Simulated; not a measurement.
# Li_i (void) (+1) in a 54-atom cell of BP (F-43m), part 2 of 2

One charge state (+1) of a interstitial in BP (F-43m), run in a cell of 54 host atoms with 1 Li put in.

Plane-wave PAW DFT, r2SCAN; relaxation and single points of a defect supercell at fixed charge in a uniform background.

So far: The starting structure; Relaxation, r2SCAN.

### Step 3. Levels and charges at this geometry

Level of this step: plane-wave PAW DFT, r2SCAN; single point of a charged defect supercell on the structure relaxed with r2SCAN; PAW set soft_1.

This run also reports how far each state near the gap is spread.

qp1.point/input.yaml reads:

```yaml
crystal:
  checkpoint: "../qp1.relax.run"
  host: checkpoint
total_charge: 1
basis:
  ecutwfc: 500
  xc_grid: 2
hamiltonian:
  xc: r2scan
  pseudopotentials: { kind: paw, paw: { folder: soft_1 } }
kpoints:
  mp_grid: { grid: [2, 2, 2], shift: [0.5, 0.5, 0.5] }
scf:
  occupations: { method: fixed }
  max_iter: 100
output:
  forces: true
  eigenvalues: true
  charged_corrections:
    epsilon: 9.31
    static_epsilon: 9.42
    defect_position: [0.75, 0.083333, 0.75]
  eigenstates: { localisation: true }
  populations: true
  band_densities: [{ bands: [v1, v1] }, { bands: [c1, c1] }]
  write_density: true
  write_potential: true
  volumetric_format: npy
checkpoint:
  read: "../qp1.relax.run"
  write: "../qp1.point.run"
  compress: false
  write_wavefunctions: false
  write_every: 100000
```

The run is started by

```
> dft run input.yaml --threads 4 --pin off --max-ram 7536MiB --backend cpu --events-out ev --progress --plain --runs-dir out
```

Numbers of over 12 decimals in the logs are rounded to 6 here.

What it wrote:

```text
[...]
crystal.checkpoint: the structure is that of <dir>, a `relax` run, at its step 5: its result, under r2scan at a charge of 1 e; 55 atoms read, 0 with a starting moment; crystal.structure_sha256 for this input is
[...]
Crystal: 55 atoms, lattice volume = 630.129 Å³
Basis set: ecut = 500 eV, 16049 PW (Γ), exchange–correlation on 144×144×144 points (8 copies of the dense FFT grid, shifted against one another)
Bands: 164, of which v1, the nominal top of the filled ones, is band 109 counted from 1 (108 counted from 0)
Symmetry: 1 space group operations
[...]
k-points: 4 of 8 (time reversal used)
[...]
SCF iter   1: F=—  HF=-24964.719034 eV  |F-HF|=—  |Δ(HF+E_count)|=         —  Δρ=1.39e-6  dr2=9.86e-9  dr2_τ=1.20e-10  ethr=1.43e-11  ⟨swp⟩=3.0  Hψ=1541  notcnv=0
[...]
SCF iter   2: F=-24964.719034 eV  HF=-24964.719034 eV  |F-HF|=1.79e-9  |Δ(HF+E_count)|=   2.93e-9  Δρ=8.71e-7  dr2=3.99e-9  dr2_τ=4.76e-11  ethr=4.52e-12  ⟨swp⟩=8.0  Hψ=2953  notcnv=0
SCF 1 converged in 2 iterations: F = -24964.719034 eV  dr2 = 3.99e-9
[...]
SCF converged after 2 iterations
Free energy (F): -24964.719034 eV
[...]
Internal energy: -24964.719034 eV  (E = F + TS)
E sigma→0 (E₀):  -24964.719034 eV
Fermi energy:    9.079294 eV
[...]
--- Forces (eV/Å), atoms counted from 1 ---
  atom   1  B     -0.00269402    -0.00186980    -0.00162021
  atom   2  P      0.00026926     0.00032461    -0.00042644
  [... 2 atoms left out ...]
  atom   5  B     -0.00546948     0.00044824     0.00132332
  [... 18 atoms left out ...]
  atom  24  P     -0.00091058     0.00126143     0.00044744
  [... 11 atoms left out ...]
  atom  36  P      0.00335937     0.00329802     0.00445933
  atom  37  B      0.00240316     0.00517620    -0.00567859
  [... 2 atoms left out ...]
  atom  40  P      0.00437726     0.00058345    -0.00436563
  atom  41  B     -0.00412835    -0.00127975     0.00024104
  [... 5 atoms left out ...]
  atom  47  B      0.00019030    -0.00624776     0.00498263
  [... 4 atoms left out ...]
  atom  52  P      0.00682158     0.00256703     0.00095926
  [... 1 atom left out ...]
  atom  54  P      0.00334473    -0.00216564     0.00022081
  atom  55  Li    -0.01230775    -0.00366678     0.00029396
  max |Σ_I F_I| component: 2.67e-3 eV/Å
--- Charged-cell corrections in eV (Makov–Payne, q = +1.000 e, ε = 9.310 of the electrons, 9.420 with the ions) ---
[...]
E_corr1          = +0.260537  (monopole, q²α_M/2εL)
  F Makov-Payne    = n/a  (the rows are of the electrons' constant alone; dft place-levels tells what screens the charge)
[...]
--- Band table (eV) ---
[...]
[... further k-points left out ...]
--- Löwdin populations: 55 sites ---
  site symbol       q [e]
     0      B      3.6261
     1      P      4.2824
  [... 2 atoms left out ...]
     4      B      3.6805
  [... 18 atoms left out ...]
    23      P      4.3321
  [... 11 atoms left out ...]
    35      P      4.3320
    36      B      3.6806
  [... 2 atoms left out ...]
    39      P      4.3320
    40      B      3.6802
  [... 5 atoms left out ...]
    46      B      3.6805
  [... 4 atoms left out ...]
    51      P      4.3320
  [... 1 atom left out ...]
    53      P      4.3321
    54     Li      2.2183
  spilling = 0.008190 (of n_electrons = 218.000000)
--- Band densities, each state counted as filled ---
  window                                       electrons  max residual (eV)  cut levels
  bands: [v1, v1]                               2.000000             3.5e-9           1
  bands: [c1, c1]                               2.000000             2.0e-5           1
```

Run time: 28 s. Hardware: 4 threads of Arm Neoverse V1, shared host; peak memory 2.6 GiB; 1.8 min of CPU time.

From eigenstates.tsv, first k-point; energies on the run's zero. The participation number counts the atoms that a state is spread over, of 55; bands count from 0.

```tsv
spin	band	energy (eV)	occupation	participation	largest share on	share
both	103	7.780	2.00	46.7	P4	0.03
both	104	8.117	2.00	53.8	B33	0.02
both	105	8.118	2.00	53.8	B33	0.02
both	106	8.301	2.00	53.4	B33	0.02
both	107	9.079	2.00	53.6	B31	0.02
both	108	9.079	2.00	53.6	B15	0.02
both	109	11.095	0.00	53.7	P40	0.03
both	110	11.095	0.00	53.7	P54	0.03
both	111	11.148	0.00	53.8	P22	0.03
both	112	11.437	0.00	49.8	B5	0.03
both	113	11.437	0.00	49.8	B47	0.03
```

Under r2SCAN at the first k-point of a 2×2×2 shifted mesh, the highest filled state is spread over 54 of 55 atoms, and the lowest empty one, 2.02 eV above it, is spread over 54 of 55 atoms.

Löwdin populations of the atoms near the centre, and their excess over far atoms of the same element, which can also hold differences between inequivalent host sites (the log counts sites from 0):

```tsv
atom	distance from the centre (Å)	electrons	excess
Li55	0.00	2.218	-
B37	2.01	3.681	0.054
B5	2.01	3.680	0.054
B47	2.01	3.681	0.054
B41	2.02	3.680	0.054
P54	2.32	4.332	0.052
P24	2.32	4.332	0.052
P36	2.32	4.332	0.052
```

Smooth density of the highest filled band in the ac plane at fractional y = 0.083, through the centre, with atoms of Li within 0.45 Å of it.

Ten steps, logarithmic in the rise over the least value, from '_' (0.00 × 1e-2 Å⁻³) to '@' (1.68 × 1e-2 Å⁻³), each cell a mean:
```
%%**==::..--##@@@@@@**==::..--**%%@@%%**==::..==##@@@@
@@##++==::::==##@@@@##++==::..==##%%%%##++--::::++##@@
##**++==--::::==**##**++==--....==******++==--..::==**
--==--------::::::--==----::::::::::--==------::::..::
........::--==--::........::--==--::........::------..
..______::==++++--..______::==++++--..______::==++==--
--..____::++**##**--..____::==****++--..__..::++****++
**--....::++##@@%%**==::..::==##%%%%**--::..::++##%%%%
%%**==::..==##@@@@@@**==::..--**%%@@%%**==--::==**%%@@
%%##++--::::++##@@@@##++==::::==##%%%%##++==::::==##%%
****++==::..::==**##**++==--....==******++==--::::==++
--==--::::::::::--====----::::::::::--==----::::::..::
........::--==--::........::--==--::........::------::
..______::==++++--..______::==++++--..______::==++++--
--..____::++####**--..____::++####**--..____::++**##**
**==::..::++##@@%%**==....::++##@@%%**==::..::++##@@%%
%%**==::..==##@@@@@@**==::::==##@@@@%%**==::..==##@@@@
%%##++==::::++##@@@@##++==::::++##@@@@##++==::::==##%%
##**++==--::::==**##**++==--..::==**##**++==--::::==**
--==--------::::::====----::::::::--====--------::::::
........::--==--::........::------..........::--==--::
..______::==++++--..______::==++==--..______::==++++--
--..____::++**##**--..____::==****++--..____::++**##**
**--....::++##%%%%**==....::==##%%%%**--..__::++##@@%%
```
Columns run along a (9.6 Å), rows up along c (9.6 Å). Atoms in or near the plane, at fractional coordinates: Li at (0.75, 0.75).

Smooth density of the lowest empty band in the ac plane at fractional y = 0.083, through the centre, with atoms of Li within 0.45 Å of it.

Ten even steps from '0' (0.18 × 1e-3 Å⁻³) to '9' (7.23 × 1e-3 Å⁻³), each cell a mean:
```
653211125764221247984221234
565432223465543334786543223
345554322245677532356665422
124566431124688742123577531
122355532112468852100357642
222234543212346864100035654
432112455322234786300013687
853211246632112479741112589
985321124653222236975322357
687653223565443323787654323
357886422345666432367887522
135788531124677632235788631
123567642112457642123467642
222345653212245653212345553
422223565421123565322123465
642112356642112356642112357
763211124664221234653221234
455432222465443222355433222
234554321245676421134555321
123555421124688631113466421
112355432123578752112356531
112234543222357874222235543
321123465422234787532223565
532111357642212479852112356
```
Columns run along a (9.6 Å), rows up along c (9.6 Å). Atoms in or near the plane, at fractional coordinates: Li at (0.75, 0.75).

Valence density in the ac plane at fractional y = 0.083, through the centre, with atoms of Li within 0.45 Å of it. It is the smooth field of the valence electrons, not physical close to the nuclei.

Ten steps, logarithmic in the rise over the least value, from '_' (0.0 e/Å³) to '@' (7.4 e/Å³), each cell a mean:
```
==--::....::--==++==--::....::--==++==--::....::--==++
====--::..::::--======::::....::--====--::::....::--==
----::::....::::------::::....::::------::::....::::--
..................................::::::::............
________....::....________....::....--****--....::....
________..::::::::..______..::::::::--%%@@##::::::::..
::..____..::------::..____..::------::++%%%%==::------
--::..__..::--====--::..__..::--====--::--==::::--====
==--::....::--==++==--::....::--==++==--::....::--==++
====--::....::--======::::..::::--====----::..::::--==
----::::....::::------::::....::::------::::....::::--
......................................................
________....::....________....::....________....::....
________..::::::::..______..::::::....______..::::::..
::..____..::------::..____..::------::..____..::------
--::..__..::--====--::..__..::--====--::..__..::--====
==--::....::--==++==--::....::--==++==--::....::--==++
====--::..::::--======::::..::::--======--::..::::--==
----::::....::::------::::....::::------::::....::::--
......................................................
________....::....________....::....________....::....
..______..::::::....______..::::::::..______..::::::::
::..____..::------::..____..::------::..____..::------
--::..__..::--====--::..__..::--====--::..__..::--====
```
Columns run along a (9.6 Å), rows up along c (9.6 Å). Atoms in or near the plane, at fractional coordinates: Li at (0.75, 0.75).

From the caveats of place-levels on the r2SCAN run of this state at a 2×2×2 shifted mesh, each cut to its opening words:

- charge +1: it parts from the run at its places by a charge that spreads by about 3.2 Å along one vector (1.4 Å or more is wide), by its potential at epsilon 9.31, taken [...]

### Step 4. Results

```json
{
  "charge": "+1",
  "total moment": "none, the run has no spin polarisation",
  "energy gained in the first finished relaxation of this state as set up": "1.86 eV, from the start as set up",
  "largest displacement from the places given at the start": "0.05 Å",
  "neighbours of Li55": "B 2.01, B 2.01, B 2.01, B 2.01, P 2.32, P 2.32, P 2.32, P 2.32, P 2.32, P 2.32 Å",
  "highest filled state at the first k-point": "spread over 54 of 55 atoms",
  "lowest empty state at the first k-point": "2.02 eV above it, spread over 54 of 55 atoms"
}
```

**Reading.** At charge +1 the cell relaxes by 1.86 eV from its start (a figure that depends in part on that start) in its first finished relaxation; after the last one (r2SCAN) atoms stand up to 0.05 Å from the places given at the start; at the first k-point the highest filled state is spread over 54 of 55 atoms and the lowest empty one lies 2.02 eV above it. place-levels (r2SCAN) holds charge +1 at 0 μB, and puts (+1/0) at 1.42 eV above the valence top, with a gap of 1.41 eV. The energy fell by 1.859 eV from the randomly displaced start; against the sites as typed, P24 ends farthest off, by 0.05 Å, once the mean shift is taken out. Against a neutral run at the same places, place-levels reads the difference in charge as wide (3.16 Å where it is widest against the cell, wide from 1.36 Å); the carrier so read can be that of either run. Keep in mind: r2SCAN makes the gap too small and tends to spread out bound carriers.

[Logs are printed without paths, hosts, clocks, repeated set-up lines and the standing remarks that a program may print on its own settings, such as how far it seeks lower states.]

[Hosts, paths, dates, database ids (printed as entryN), source tags and the programs' standing remarks are cut or masked in the printed files.]

[A defect's name tells the site on which it was built; relaxed atoms can leave that site.]

[For some hosts the program warned that the k-mesh of the response run may be too coarse for force constants and the static dielectric constant; such warnings are not shown here.]
